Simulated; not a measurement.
# VO2 (model structure): convergence and level of theory in optics, part 2 of 2

How far do the settings move the optical read-outs of VO2 (model structure)? The structure is a model built here, which may or may not match a known phase.

DFT, PBE+U, plane-wave PAW, default files, scalar-relativistic, independent-particle optical response without local fields.

So far. Step 4 (Coarser mesh, 8×8×1): The static polarisability stays at 2.87 Å, the least direct gap goes from 1.57 to 1.61 eV, the onset goes from 1.57 to 1.61 eV and the strongest peak stays at 6.21 eV, in 38 % of the base run's time.

**7. Functional LDA (continued)**

The absorbance of the free sheet, E ∥ x has structure finer than the step of the table below, so its rows give means over 0.25 eV, whole bins alone (the curve runs from 0 to 9.4 eV). Peaks (eV: height): base run 2.300: 4.58, 3.800: 7.23, 4.350: 10.4, 4.900: 14.8, 5.600: 14.3, 6.200: 16.2, 6.950: 13.8; functional LDA 2.000: 4.39, 3.700: 7.73, 4.250: 9.83, 4.900: 12.6, 5.600: 15.0, 6.250: 17.3, 7.000: 15.0.

The runs together, line E ∥ x. Absorbance of the free sheet, E ∥ x against photon energy; means over each step:

| photon energy (eV) | base run (%) | functional LDA (%) |
| --- | --- | --- |
| 1.00 | 0 | 2.4e-5 |
| 1.25 | 0 | 0.952 |
| 1.50 | 0.631 | 1.55 |
| 1.75 | 1.76 | 0.865 |
| 2.00 | 0.904 | 3.52 |
| 2.25 | 3.26 | 3.28 |
| 2.50 | 3.55 | 1.79 |
| 2.75 | 1.90 | 1.57 |
| 3.00 | 2.20 | 2.37 |
| 3.25 | 3.00 | 3.25 |
| 3.50 | 4.63 | 5.84 |
| 3.75 | 6.67 | 6.78 |
| 4.00 | 5.55 | 5.54 |
| 4.25 | 7.86 | 8.88 |
| 4.50 | 8.34 | 7.70 |
| 4.75 | 9.01 | 9.86 |
| 5.00 | 11.4 | 10.6 |
| 5.25 | 10.4 | 9.19 |
| 5.50 | 12.7 | 12.5 |
| 5.75 | 12.1 | 12.4 |
| 6.00 | 12.3 | 12.2 |
| 6.25 | 14.9 | 15.4 |
| 6.50 | 11.6 | 10.7 |
| 6.75 | 12.6 | 11.5 |
| 7.00 | 12.0 | 13.3 |
| 7.25 | 9.13 | 9.29 |
| 7.50 | 7.35 | 7.18 |
| 7.75 | 6.21 | 6.45 |
| 8.00 | 5.48 | 5.21 |
| 8.25 | 4.15 | 4.26 |
| 8.50 | 3.64 | 3.83 |
| 8.75 | 4.15 | 4.32 |
| 9.00 | 4.36 | 4.07 |
| 9.25 | 4.73 | 4.99 |

The static polarisability goes from 2.87 to 3.18 Å, the least direct gap goes from 1.57 to 1.29 eV, the onset goes from 1.57 to 1.29 eV and the strongest peak goes from 6.21 to 6.24 eV, at about the same cost.

**8. Functional PBEsol**

The geometry of step 3 again, with the functional changed.

This step: DFT, PBEsol+U, plane-wave PAW, default files, scalar-relativistic, independent-particle optical response without local fields.

File input.yaml:

```yaml
crystal:
  lattice:
    - [2.9199336667, -0.080128057, 0.0]
    - [-1.5293597606, 2.6489288151, 0.0]
    - [0.0, 0.0, 16.9]
  atoms:
    - { symbol: V, position: [0.3333333333, 0.6666666667, 0.5], spin: 2.0 }
    - { symbol: O, position: [-0.0184617946, -0.0092308973, 0.5563126801] }
    - { symbol: O, position: [0.6851284613, 0.3425642306, 0.4436873199] }
magnetization:
  spin_polarized: true
kpoints:
  mp_grid: { grid: [11, 11, 1] }
scf:
  occupations: { method: gaussian, width: 0.02 }
hamiltonian:
  xc: pbesol
  pseudopotentials: { kind: paw }
  hubbard: [{ species: V, l: d, u_eff: 3.25 }]
output:
  optics:
    e_range: [0, 10]
    de: 0.05
    sigma: 0.05
    nscf_kmesh: { grid: [20, 20, 1] }
    bands: { spectra_wanted_up_to: 10 }
```

Total energies of two functionals don't compare.

The run is started by

```console
$ dft run input.yaml --threads 4 --pin off --max-ram 8192MiB --backend cpu --events-out ev --progress --plain --runs-dir out
```

Wall time 82 s (4 threads of AMD EPYC 7R13 (Zen 3), shared host); peak memory 1.8 GiB.

Read-outs, printed or worked out from the files:

| Quantity | Value |
| --- | --- |
| absolute magnetization | 1.232 μB |
| site moments | 0.8358, -0.05166, -0.05166 μB |
| static polarisability along x | 3.001 Å |
| onset (0.5 % absorbance, or the direct gap if higher) | 1.432 eV |
| strongest absorbance peak | 6.262 eV |
| peak absorbance | 17.13 % |
| least direct gap on the mesh | 1.432 eV |
| spectra valid up to | 12.29 eV |
| electrons in the f-sum | 8.839 |

The absorbance of the free sheet, E ∥ x has structure finer than the step of the table below, so its rows give means over 0.5 eV, whole bins alone (the curve runs from 0 to 9.4 eV). Peaks (eV: height): base run 2.30: 4.58, 3.80: 7.23, 4.35: 10.4, 4.90: 14.8, 5.60: 14.3, 6.20: 16.2, 6.95: 13.8; functional PBEsol 2.15: 4.68, 3.80: 7.71, 4.40: 10.6, 4.90: 14.0, 5.65: 14.3, 6.25: 17.1, 7.00: 15.0.

The runs together, line E ∥ x. Table of absorbance of the free sheet, E ∥ x by photon energy; means over each step:

```
photon energy (eV)  base run (%)  functional PBEsol (%)
               1.0             0                      0
               1.5         0.836                   1.24
               2.0          1.38                   2.07
               2.5          3.34                   2.72
               3.0          2.22                   2.19
               3.5          4.71                   4.97
               4.0          6.25                   6.18
               4.5          7.98                   8.25
               5.0          10.9                   10.5
               5.5          12.4                   12.1
               6.0          12.9                   12.6
               6.5          12.3                   12.3
               7.0          11.6                   12.1
               7.5          7.77                   7.86
               8.0          5.17                   5.45
               8.5          3.77                   3.86
               9.0          4.54                   4.40
```

The static polarisability goes from 2.87 to 3.00 Å, the least direct gap goes from 1.57 to 1.43 eV, the onset goes from 1.57 to 1.43 eV and the strongest peak goes from 6.21 to 6.26 eV, at about the same cost.

**9. The ladder**

Missteps, static runs and runs along another axis are left out of this table.

Times are for 4 threads of AMD EPYC 7R13 (Zen 3), shared host. The series side by side:

```
no.                                 run  static polarisability along x (Å)  strongest absorbance peak (eV)  onset (0.5 % absorbance, or the direct gap if higher) (eV)  time  memory (GiB)
  1                            spectrum                              2.867                           6.214                                                       1.572  85 s           1.8
  2                 coarser mesh, 8×8×1                              2.868                           6.214                                                       1.615  32 s          0.92
  3  biaxial strain, x +2.0 %, y +2.0 %                              2.943                           4.549                                                       1.583  86 s           1.6
  4                      functional LDA                              3.179                           6.236                                                       1.286  83 s           1.8
  5                   functional PBEsol                              3.001                           6.262                                                       1.432  82 s           1.8
```

**10. Results**

```json
{
  "static polarisability along x": "2.87 Å",
  "onset (0.5 % absorbance, or the direct gap if higher)": "1.57 eV",
  "strongest absorbance peak": "6.21 eV",
  "peak absorbance": "16.3 %"
}
```

What this shows: The static polarisability, missteps apart, moves most in “functional LDA” (+11 %), “functional PBEsol” (+5 %) and “biaxial strain, x +2.0 %, y +2.0 %” (+3 %). It changes by under 1 % in “coarser mesh, 8×8×1”. Lines 0.05 eV wide carry a tail of absorption under the direct gap, past the threshold already at 1.52 eV. Across the runs of step 9 the static polarisability along x runs from 2.87 Å (spectrum) to 3.18 Å (functional LDA), while the wall time spans a factor of 2.7. Excitons and phonon-assisted transitions are missing, and so are local fields. In the base run ε includes the program's bounded estimate of what the bands above those summed add. The magnetic state comes from one start and need not be the lowest. In the base run the cell is 16.9 Å high, and the in-plane polarisability is (ε − 1) times that height over 4π; a run in another cell uses its own height.

[Logs are printed without paths, hosts, clocks, repeated set-up lines and the standing remarks that a program may print on its own settings, such as how far it seeks lower states.]

[Hosts, paths, dates, database ids (printed as entryN), source tags and the programs' standing remarks are cut or masked in the printed files.]
